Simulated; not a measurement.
**Ge3N4 (Fd-3m): converging the G0W0 gap**

How do accuracy and time trade against each other in G0W0 on Ge3N4 (Fd-3m)?

Program: an electronic-structure code. Level of theory: G0W0 on PBE, plane waves, PAW; PAW set soft_1. Results are calculated unless marked as measured.

## Step 1: The structure

The structure is cubic, space group Fd-3m (No. 227). Conventional cell: a = 8.309 Å, b = 8.309 Å, c = 8.309 Å, α = 90.00°, β = 90.00°, γ = 90.00°. Nearest to Ge lie 6 N at 2.01 Å. Nearest to Ge lie 4 N at 1.92 Å. Nearest to N lie 4 Ge at 1.92 to 2.01 Å. Farther neighbours and most contacts between anions are not listed.

As a file:

```xyz
14
Lattice="0.0000 4.1546 4.1546 4.1546 0.0000 4.1546 4.1546 4.1546 0.0000" Properties=species:S:1:pos:R:3 pbc="T T T"
Ge    5.1932    5.1932    5.1932
Ge    5.1932    3.1159    3.1159
Ge    3.1159    3.1159    5.1932
Ge    3.1159    5.1932    3.1159
Ge    0.0000    0.0000    0.0000
Ge    2.0773    2.0773    2.0773
N     3.1840    3.1840    3.1840
N     7.2023    5.2613    5.2613
N     5.1251    5.1251    3.1840
N     5.2613    7.2023    5.2613
N     3.1840    5.1251    5.1251
N     7.2023    7.2023    7.2023
N     5.1251    3.1840    5.1251
N     5.2613    5.2613    7.2023
```

The cell and positions come from the Crystallography Open Database and are kept as given unless a step says otherwise. This is not the form that Ge3N4 usually takes at ambient conditions.

## Step 2: 129 empty bands, screening to 54 eV

Now the one-shot GW correction: screening in the RPA, then the self-energy of the levels asked for. This step takes PAW set soft_1 files.

The input, input.yaml:

```yaml
crystal:
  lattice:
    - [0.0, 4.15455, 4.15455]
    - [4.15455, 0.0, 4.15455]
    - [4.15455, 4.15455, 0.0]
  atoms:
    - { symbol: Ge, position: [0.625, 0.625, 0.625] }
    - { symbol: Ge, position: [0.125, 0.625, 0.625] }
    - { symbol: Ge, position: [0.625, 0.625, 0.125] }
    - { symbol: Ge, position: [0.625, 0.125, 0.625] }
    - { symbol: Ge, position: [0.0, 0.0, 0.0] }
    - { symbol: Ge, position: [0.25, 0.25, 0.25] }
    - { symbol: "N", position: [0.3832, 0.3832, 0.3832] }
    - { symbol: "N", position: [0.3996, 0.8668, 0.8668] }
    - { symbol: "N", position: [0.3832, 0.3832, 0.8504] }
    - { symbol: "N", position: [0.8668, 0.3996, 0.8668] }
    - { symbol: "N", position: [0.8504, 0.3832, 0.3832] }
    - { symbol: "N", position: [0.8668, 0.8668, 0.8668] }
    - { symbol: "N", position: [0.3832, 0.8504, 0.3832] }
    - { symbol: "N", position: [0.8668, 0.8668, 0.3996] }
kpoints:
  mp_grid: { grid: [4, 4, 4] }
hamiltonian:
  xc: pbe
  pseudopotentials: { kind: paw, paw: { folder: soft_1 } }
scf:
  occupations: { method: fixed }
gw:
  n_empty_bands: 129
  ecut_chi: 54
  qp_bands: [v4, c4]
  qp_kpoints: band_edges
  screening: { model: contour_deformation }
```

The run is started by

```sh
> dft run input.yaml --threads 2 --pin off --max-ram 73728MiB --backend cuda --events-out ev --progress --plain --runs-dir out --devices 1 --max-vram 13GiB
```

Numbers of over 12 decimals in the logs are rounded to 6 here.

The log of the run:

```text
GPUs: using 1 of 1 available (devices: 1).
Engine: dft, x86_64-unknown-linux-gnu
Pseudopotentials: kind: paw
Pseudopotential: Ge, paw, valence charge 14, recommended cutoff 420 eV (normal), soft_1/Ge.paw
Pseudopotential: N, paw, valence charge 5, recommended cutoff 420 eV (normal), soft_1/N.paw
Functional definition: PBE
  parameter kappa = 0.804
  parameter beta = 0.066725
  exchange = pbe_x(kappa = kappa, mu = beta*pi^2/3)
  correlation = pbe_c(beta = beta)
device memory: the entry about to start is reckoned to put 2.6 GiB on a device that reports 61.7 GiB free (of which the cap on the GPU budget leaves the run 13.0 GiB)
GPU FFT provider: cuFFT
GPU libraries: cuBLAS 13.8.2, cuFFT 12.4.0, cuSOLVER 12.3.4
Crystal: 14 atoms, lattice volume = 143.417 Å³
Basis set: ecut = 420 eV, 2741 PW (Γ)
Bands: 76, of which v1, the nominal top of the filled ones, is band 62 counted from 1 (61 counted from 0)
Symmetry: 48 space group operations
Space group: Fd-3m (ITA 227), of the structure as read, at distance tolerance 5.2e-5 Å
k-points: 8 of 64
Non-local potential: Ge, projectors of the file, l = 0: 2, l = 1: 2, l = 2: 3, l = 3: 1
Non-local potential: N, projectors of the file, l = 0: 2, l = 1: 2, l = 2: 1
PAW form: soft (Blöchl's): semilocal exchange-correlation on the pseudo side does not see the compensation charge
PAW one-centre angular grid: Ge, 590 points (default); XC on 64 Gauss nodes
PAW one-centre angular grid: N, 110 points (default); XC on 64 Gauss nodes
Initial density: superposition of atomic densities (chi_scale 0.1, normalization cell, long waves kept (reshape's long-wave potential 0.00 eV rms))
Initial wavefunctions: pseudopotential atomic-orbital guess
GPU buffer pool allocated for 64000 grid points (all kernels)
GPU transforms: local potential and band sums: pruned to the plane-wave sphere, on 40×40×40
Functional: x = pbe(κ = 0.804, μ = 0.219515), c = pbe(β = 0.066725)
SCF iter   1: F=—  HF=-28845.717235 eV  |F-HF|=—  |Δ(HF+E_count)|=         —  Δρ=1.20e-1  dr2=1.86e1  ethr=3.10e-3  ⟨swp⟩=4.9  Hψ=2006  notcnv=0  defer=88
preconditioner: auto → Resta (q_TF=auto, 2.663 Å⁻¹)  ε∞=3.6  [insulator: Δε(μ)=2.795 eV  Ē_g=21.534 eV  n_scr=58 (ndim 8)  ℏωp=34.5 eV  f_vac=0.000  ε∞_Penn≈3.6]
SCF iter   2: F=—  HF=-28840.770424 eV  |F-HF|=—  |Δ(HF+E_count)|=    4.95e0  Δρ=4.57e-2  dr2=1.52e0  ethr=3.10e-3  ⟨swp⟩=2.9  Hψ=1024  notcnv=0  defer=85
SCF iter   3: F=—  HF=-28840.606759 eV  |F-HF|=—  |Δ(HF+E_count)|=   1.64e-1  Δρ=2.02e-2  dr2=3.22e-1  ethr=1.23e-3  ⟨swp⟩=2.1  Hψ=729  notcnv=0  defer=91
SCF iter   4: F=—  HF=-28840.602165 eV  |F-HF|=—  |Δ(HF+E_count)|=   4.59e-3  Δρ=2.91e-3  dr2=1.26e-2  ethr=2.60e-4  ⟨swp⟩=3.0  Hψ=1066  notcnv=0  defer=91
SCF iter   5: F=—  HF=-28840.595381 eV  |F-HF|=—  |Δ(HF+E_count)|=   6.78e-3  Δρ=1.58e-3  dr2=2.78e-3  ethr=1.02e-5  ⟨swp⟩=2.0  Hψ=1064  notcnv=0  defer=93
SCF iter   6: F=—  HF=-28840.597899 eV  |F-HF|=—  |Δ(HF+E_count)|=   2.52e-3  Δρ=2.23e-4  dr2=6.60e-5  ethr=2.24e-6  ⟨swp⟩=2.1  Hψ=854  notcnv=0  defer=93
SCF iter   7: F=—  HF=-28840.597990 eV  |F-HF|=—  |Δ(HF+E_count)|=   9.18e-5  Δρ=4.84e-5  dr2=2.48e-6  ethr=5.32e-8  ⟨swp⟩=2.0  Hψ=1095  notcnv=0  defer=69
SCF iter   8: F=—  HF=-28840.597995 eV  |F-HF|=—  |Δ(HF+E_count)|=   4.84e-6  Δρ=8.50e-6  dr2=9.45e-8  ethr=8.06e-11  ⟨swp⟩=13.8  Hψ=2826  notcnv=0
SCF iter   9: F=-28840.597995 eV  HF=-28840.597995 eV  |F-HF|=1.44e-8  |Δ(HF+E_count)|=   5.80e-8  Δρ=4.88e-6  dr2=2.53e-8  ethr=7.62e-11  ⟨swp⟩=3.4  Hψ=1616  notcnv=0
SCF 1 converged in 9 iterations: F = -28840.597995 eV  dr2 = 2.53e-8
  greatest PAW one-centre occupation: 0.999 electrons in one spin orbital (limit 2), on the Ge atom at site 1 (counted from 0), in its partial waves of l = 2
device memory: the entry about to start is reckoned to put 3.3 GiB on a device that reports 57.6 GiB free (of which the cap on the GPU budget leaves the run 13.0 GiB)
NSCF: frozen V_eff on 8 k-points
the band table was solved once the SCF had ended and its energy, with any forces and stress, was formed, with the checks that follow a solve (2452 applications of the Hamiltonian). They found nothing against the state; the energy, forces and stress were not computed again (output.eigenvalues in the input reference)
device memory: the entry about to start is reckoned to put 2.8 GiB on a device that reports 54.8 GiB free (of which the cap on the GPU budget leaves the run 13.0 GiB)
NSCF: frozen V_eff on 8 k-points
G₀W₀ screening: q 1/8
[... further progress lines ...]
device memory: the entry about to start is reckoned to put 1.1 GiB on a device that reports 54.2 GiB free (of which the cap on the GPU budget leaves the run 13.0 GiB)
NSCF: frozen V_eff on 1 k-points
SCF converged after 9 iterations
Free energy (F): -28840.597995 eV
Harris-Foulkes:  -28840.597995 eV  (|F-HF|=1.44e-8)
Internal energy: -28840.597995 eV  (E = F + TS)
E sigma→0 (E₀):  -28840.597995 eV
Fermi energy:    11.533242 eV
--- Per-component energies (eV) ---
  E_band       = -425.909896
  E_kinetic    = 1593.269986
  E_local      = -12630.853098  (includes V_loc(G=0)·N_el)
  E_nonlocal   = 1625.032789
  E_hartree    = 5980.357031
  E_xc         = -899.697001
  E_vxc        = -988.562727  (∫ρ·V_xc dr)
  E_paw        = -13148.008494  (= ΣΔE_a)
  E_vpaw       = -1985.516759  (= ΣTr[D̂ρ^β])
  E_aug_tail   = 0.007223  (compensation charges beyond the density's cutoff)
  E_ewald      = -11360.706431
  E_smearing   = -0.000000  (= −TS)
  E_closure    = -0.000000  (closes the sum)
  Σ components = -28840.597995   (vs F -28840.597995, Δ=0.00e0)
--- Band table (eV; the first three rows and the last of 8) ---
  k-point 0: bands = [... 58 lower, 11.2276, 11.5270, 11.5270, 11.5270, 13.4215, 13.6668, 13.6668, 13.6668, ... 10 higher]
  k-point 1: bands = [... 58 lower, 10.9607, 11.2722, 11.4368, 11.4368, 14.1835, 14.6319, 14.6319, 14.9232, ... 10 higher]
  k-point 2: bands = [... 58 lower, 10.8562, 10.9811, 11.4378, 11.4378, 15.0646, 15.1653, 16.2452, 16.2452, ... 10 higher]
  k-point 7: bands = [... 58 lower, 10.3776, 10.3776, 11.1241, 11.1241, 16.5868, 16.5868, 17.1341, 17.1341, ... 10 higher]
--- G₀W₀: contour deformation, 6 samples at zero and on the imaginary axis and 2 off it, 64 q-points, 129 empty bands' worth ---
  eigenvalues of the whole cell's RPA ε∞ on this k-mesh (on a slab, of 1 + 4πα/V) = 7.2267, 7.2267, 7.2267; static W/v taken at q = 0 is 0.138375
  bands read: the sum over 191 bands ends inside a degenerate multiplet in 5 slots, whose members it reads at an even weight; the widest, k=0: bands 191 to 193 (counted from 1) at 1/3 each
  gw.qp_kpoints: band_edges: 8 of 8 stored k-points solved, in 1 pass; an edge of the gap read off the rows below is read off those points alone
    ik  band        ε_KS         Σx   Σc(E_QP)       V_xc       Z   E_QP_lin       E_QP  E_QP is
     0    59     11.2276   -22.4611     3.7569   -18.8377  0.7756    11.3610    11.3612  root
     0    60     11.5270   -22.2547     3.7314   -18.7061  0.7762    11.7095    11.7098  root
     0    61     11.5270   -22.2547     3.7314   -18.7061  0.7762    11.7095    11.7098  root
     0    62     11.5270   -22.2547     3.7314   -18.7061  0.7762    11.7095    11.7098  root
     0    63     13.4215   -14.4386    -3.3458   -18.9904  0.8109    14.6395    14.6276  root
     0    64     13.6668   -10.8905    -3.3576   -15.1281  0.8194    14.5527    14.5469  root
     0    65     13.6668   -10.8905    -3.3576   -15.1281  0.8194    14.5527    14.5469  root
     0    66     13.6668   -10.8905    -3.3576   -15.1281  0.8194    14.5527    14.5469  root
     1    59     10.9607   -21.9295     3.6913   -18.4017  0.7767    11.1240    11.1243  root
     1    60     11.2722   -22.0400     3.7648   -18.4114  0.7750    11.4081    11.4084  root
     1    61     11.4368   -22.2736     3.6747   -18.7889  0.7769    11.6265    11.6268  root
     1    62     11.4368   -22.2736     3.6747   -18.7889  0.7769    11.6265    11.6268  root
     1    63     14.1835   -11.6630    -3.5117   -16.2181  0.8151    15.2361    15.2269  root
     1    64     14.6319   -10.9496    -3.5586   -15.5092  0.8151    15.6415    15.6328  root
     1    65     14.6319   -10.9496    -3.5586   -15.5092  0.8151    15.6415    15.6328  root
     1    66     14.9232   -13.1661    -3.6250   -18.0752  0.8057    16.2238    16.2072  root
     2    59     10.8562   -21.9604     3.6903   -18.4347  0.7769    11.0205    11.0208  root
     2    60     10.9811   -21.8115     3.8069   -18.0875  0.7732    11.0640    11.0641  root
     2    61     11.4378   -22.2792     3.6545   -18.8132  0.7770    11.6259    11.6263  root
     2    62     11.4378   -22.2792     3.6545   -18.8132  0.7770    11.6259    11.6263  root
     2    63     15.0646   -11.1316    -3.8966   -16.1412  0.8095    16.1902    16.1776  root
     2    64     15.1653   -12.5479    -3.8194   -17.7091  0.8071    16.5262    16.5071  root
     2    65     16.2452   -11.9045    -3.9526   -17.2497  0.8039    17.6614    17.6378  root
     2    66     16.2452   -11.9045    -3.9526   -17.2497  0.8039    17.6614    17.6378  root
[...]
7    59     10.3776   -21.7786     3.8361   -18.0059  0.7720    10.4410    10.4410  root
     7    60     10.3776   -21.7786     3.8361   -18.0059  0.7720    10.4410    10.4410  root
     7    61     11.1241   -21.9690     3.6843   -18.4044  0.7758    11.2436    11.2438  root
     7    62     11.1241   -21.9690     3.6843   -18.4044  0.7758    11.2436    11.2438  root
     7    63     16.5868   -12.8601    -4.2228   -18.6900  0.7847    18.2359    18.1939  root
     7    64     16.5868   -12.8601    -4.2228   -18.6900  0.7847    18.2359    18.1939  root
     7    65     17.1341   -13.1267    -4.1882   -18.9230  0.7927    18.7806    18.7423  root
     7    66     17.1341   -13.1267    -4.1882   -18.9230  0.7927    18.7806    18.7423  root
```

The job ended after 11 s (1 × NVIDIA H100 80GB HBM3 (shared by 6 runs) with 2 threads of AMD EPYC 7R13 (Zen 3), shared host; peak memory 1.2 GiB; 12 s of CPU time).

Numbers from this step:

| Item | Value |
| --- | --- |
| bands summed | 191 |
| RPA ε∞ on this mesh (eigenvalues) | 7.227, 7.227, 7.227 |
| plane waves in the screening matrix | 137 |
| q-points in the mesh | 64 |
| G0W0 gap on the mesh | 2.784 eV |
| k of the valence top | 0, 0.25, -0.25 |
| k of the conduction bottom | 0, 0, 0 |
| starting gap on the mesh | 1.888 eV |
| Z at the valence top | 0.7779 |
| Z at the conduction bottom | 0.8194 |
| least direct G0W0 gap on the computed points | 2.837 eV |

The gap on the mesh goes from 1.89 eV to 2.78 eV, a correction of +0.90 eV, though a band edge has moved to another state.

## Step 3: 365 empty bands, screening to 108 eV

Another rung: the empty bands reach about as high as the screening cutoff, so the two stay in balance.

input.yaml: that of step 2 with these lines changed.

```diff
@@ -28,4 +28,4 @@
 gw:
-  n_empty_bands: 129
-  ecut_chi: 54
+  n_empty_bands: 365
+  ecut_chi: 108
   qp_bands: [v4, c4]
```

The log of the run:

```text
GPUs: using 1 of 1 available (devices: 1).
[...]
GPU FFT provider: cuFFT
GPU libraries: cuBLAS 13.8.2, cuFFT 12.4.0, cuSOLVER 12.3.4
Crystal: 14 atoms, lattice volume = 143.417 Å³
Basis set: ecut = 420 eV, 2741 PW (Γ)
Bands: 76, of which v1, the nominal top of the filled ones, is band 62 counted from 1 (61 counted from 0)
Symmetry: 48 space group operations
[...]
k-points: 8 of 64
[...]
GPU buffer pool allocated for 64000 grid points (all kernels)
[...]
SCF iter   1: F=—  HF=-28845.717235 eV  |F-HF|=—  |Δ(HF+E_count)|=         —  Δρ=1.20e-1  dr2=1.86e1  ethr=3.10e-3  ⟨swp⟩=4.9  Hψ=2006  notcnv=0  defer=88
[...]
SCF iter   9: F=-28840.597995 eV  HF=-28840.597995 eV  |F-HF|=1.44e-8  |Δ(HF+E_count)|=   5.80e-8  Δρ=4.88e-6  dr2=2.53e-8  ethr=7.62e-11  ⟨swp⟩=3.4  Hψ=1616  notcnv=0
SCF 1 converged in 9 iterations: F = -28840.597995 eV  dr2 = 2.53e-8
[...]
NSCF: frozen V_eff on 8 k-points
[...]
G₀W₀ screening: q 1/8
[... further progress lines ...]
[...]
SCF converged after 9 iterations
Free energy (F): -28840.597995 eV
[...]
Internal energy: -28840.597995 eV  (E = F + TS)
E sigma→0 (E₀):  -28840.597995 eV
Fermi energy:    11.533242 eV
[...]
--- Band table (eV; the first three rows and the last of 8) ---
  k-point 0: bands = [... 58 lower, 11.2276, 11.5270, 11.5270, 11.5270, 13.4215, 13.6668, 13.6668, 13.6668, ... 10 higher]
  k-point 1: bands = [... 58 lower, 10.9607, 11.2722, 11.4368, 11.4368, 14.1835, 14.6319, 14.6319, 14.9232, ... 10 higher]
  k-point 2: bands = [... 58 lower, 10.8562, 10.9811, 11.4378, 11.4378, 15.0646, 15.1653, 16.2452, 16.2452, ... 10 higher]
  k-point 7: bands = [... 58 lower, 10.3776, 10.3776, 11.1241, 11.1241, 16.5868, 16.5868, 17.1341, 17.1341, ... 10 higher]
[...]
0    59     11.2276   -22.4611     3.3167   -18.8377  0.7697    10.9199    10.9209  root
     0    60     11.5270   -22.2547     3.2721   -18.7061  0.7702    11.2498    11.2505  root
     0    61     11.5270   -22.2547     3.2721   -18.7061  0.7702    11.2498    11.2505  root
     0    62     11.5270   -22.2547     3.2721   -18.7061  0.7702    11.2498    11.2505  root
     0    63     13.4215   -14.4386    -3.6810   -18.9904  0.8022    14.2977    14.2924  root
     0    64     13.6668   -10.8905    -3.7271   -15.1281  0.8160    14.1791    14.1773  root
     0    65     13.6668   -10.8905    -3.7271   -15.1281  0.8160    14.1791    14.1773  root
     0    66     13.6668   -10.8905    -3.7271   -15.1281  0.8160    14.1791    14.1773  root
[...]
7    63     16.5868   -12.8601    -4.7452   -18.6900  0.7782    17.6875    17.6714  root
     7    64     16.5868   -12.8601    -4.7452   -18.6900  0.7782    17.6875    17.6714  root
     7    65     17.1341   -13.1267    -4.7118   -18.9230  0.7866    18.2336    18.2186  root
     7    66     17.1341   -13.1267    -4.7118   -18.9230  0.7866    18.2336    18.2186  root
```

Wall time 28 s (1 × NVIDIA H100 80GB HBM3 (shared by 6 runs) with 2 threads); peak memory 1.5 GiB.

This step gave:

| Item | Value |
| --- | --- |
| bands summed | 427 |
| RPA ε∞ on this mesh (eigenvalues) | 7.038, 7.038, 7.038 |
| plane waves in the screening matrix | 339 |
| q-points in the mesh | 64 |
| G0W0 gap on the mesh | 2.891 eV |
| k of the valence top | 0, 0.25, -0.25 |
| k of the conduction bottom | 0, 0, 0 |
| starting gap on the mesh | 1.888 eV |
| Z at the valence top | 0.7717 |
| Z at the conduction bottom | 0.8160 |
| least direct G0W0 gap on the computed points | 2.927 eV |

Against the run with 4×4×4 mesh, 129 empty bands, screening to 54 eV, PAW set soft_1 files, the gap moves by +0.11 eV.

## Step 4: 786 empty bands, screening to 180 eV

input.yaml: that of step 3 with these lines changed.

```diff
@@ -28,4 +28,4 @@
 gw:
-  n_empty_bands: 365
-  ecut_chi: 108
+  n_empty_bands: 786
+  ecut_chi: 180.0
   qp_bands: [v4, c4]
```

The log of the run:

```text
GPUs: using 1 of 1 available (devices: 1).
[...]
GPU FFT provider: cuFFT
GPU libraries: cuBLAS 13.8.2, cuFFT 12.4.0, cuSOLVER 12.3.4
Crystal: 14 atoms, lattice volume = 143.417 Å³
Basis set: ecut = 420 eV, 2741 PW (Γ)
Bands: 76, of which v1, the nominal top of the filled ones, is band 62 counted from 1 (61 counted from 0)
Symmetry: 48 space group operations
[...]
k-points: 8 of 64
[...]
0    66     13.6668   -10.8905    -3.9585   -15.1281  0.8149    13.9465    13.9460  root
[...]
7    63     16.5868   -12.8601    -5.0821   -18.6900  0.7758    17.3416    17.3345  root
     7    64     16.5868   -12.8601    -5.0821   -18.6900  0.7758    17.3416    17.3345  root
     7    65     17.1341   -13.1267    -5.0610   -18.9230  0.7842    17.8757    17.8694  root
     7    66     17.1341   -13.1267    -5.0610   -18.9230  0.7842    17.8757    17.8694  root
[key lines of the parts left out:]
SCF converged after 9 iterations
Free energy (F): -28840.597995 eV
Fermi energy:    11.533242 eV
```

Wall time 73 s (1 × NVIDIA H100 80GB HBM3 (shared by 6 runs) with 2 threads); peak memory 2.6 GiB.

This step gave:

- bands summed: 848
- RPA ε∞ on this mesh (eigenvalues): 7.017, 7.017, 7.017
- plane waves in the screening matrix: 749
- G0W0 gap on the mesh: 2.945 eV
- k of the valence top: 0, 0.25, -0.25
- k of the conduction bottom: 0, 0, 0
- starting gap on the mesh: 1.888 eV
- least direct G0W0 gap on the computed points: 2.975 eV

Against the run with 4×4×4 mesh, 365 empty bands, screening to 108 eV, PAW set soft_1 files, the gap moves by +0.05 eV.

## Step 5: Changing the k mesh: 2×2×2 mesh, 365 empty bands, screening to 108 eV, PAW set soft_1 files

A second mesh at equal bands and cutoff isolates the sampling error. Bands and cutoff differ from the step before, so it is read against an earlier run that matches them.

input.yaml: that of step 4 with these lines changed.

```diff
@@ -21,3 +21,3 @@
 kpoints:
-  mp_grid: { grid: [4, 4, 4] }
+  mp_grid: { grid: [2, 2, 2] }
 hamiltonian:
@@ -28,4 +28,4 @@
 gw:
-  n_empty_bands: 786
-  ecut_chi: 180.0
+  n_empty_bands: 365
+  ecut_chi: 108
   qp_bands: [v4, c4]
```

The log of the run:

```text
GPUs: using 1 of 1 available (devices: 1).
[...]
GPU FFT provider: cuFFT
GPU libraries: cuBLAS 13.8.2, cuFFT 12.4.0, cuSOLVER 12.3.4
Crystal: 14 atoms, lattice volume = 143.417 Å³
Basis set: ecut = 420 eV, 2741 PW (Γ)
Bands: 76, of which v1, the nominal top of the filled ones, is band 62 counted from 1 (61 counted from 0)
Symmetry: 48 space group operations
[...]
k-points: 3 of 8
[...]
0    66     13.6789   -10.6340    -4.0285   -15.1046  0.8049    14.1232    14.1210  root
[...]
2    63     16.2746   -12.5264    -4.6832   -18.1193  0.7771    17.1957    17.1843  root
     2    64     16.2746   -12.5264    -4.6832   -18.1193  0.7771    17.1957    17.1843  root
     2    65     17.0499   -12.3921    -4.6362   -17.9374  0.7806    17.9745    17.9589  root
     2    66     17.0499   -12.3921    -4.6362   -17.9374  0.7806    17.9745    17.9589  root
[key lines of the parts left out:]
SCF converged after 9 iterations
Free energy (F): -28839.791917 eV
Fermi energy:    11.590620 eV
```

The job ended after 5.9 s (1 × NVIDIA H100 80GB HBM3 (shared by 6 runs) with 2 threads; peak memory 1.2 GiB).

This step gave:

```
bands summed                                 : 427
RPA ε∞ on this mesh (eigenvalues)            : 10.34, 10.34, 10.34
plane waves in the screening matrix          : 339
G0W0 gap on the mesh                         : 2.766 eV
k of the valence top                         : 0, 0, 0
k of the conduction bottom                   : 0, 0, 0
starting gap on the mesh                     : 1.856 eV
least direct G0W0 gap on the computed points : 2.766 eV
```

Against the run with 4×4×4 mesh, 365 empty bands, screening to 108 eV, PAW set soft_1 files, the gap moves by −0.12 eV, while the start moved by −0.03 eV. A band edge is found at another k point on this mesh.

[end of part 1 of 2]

[Paths, hosts, dates, memory and timing lines, banners, echoed tables and standing remarks are left out of the program output.]

[Logs are printed without paths, hosts, clocks, repeated set-up lines and the standing remarks that a program may print on its own settings, such as how far it seeks lower states.]

[Runs of the session that timed out or met a known fault of the program may be left out.]

[Cells called generated may have been cut or substituted from an entry of the Crystallography Open Database or the Materials Project.]

[Hosts, paths, dates, database ids (printed as entryN), source tags and the programs' standing remarks are cut or masked in the printed files.]
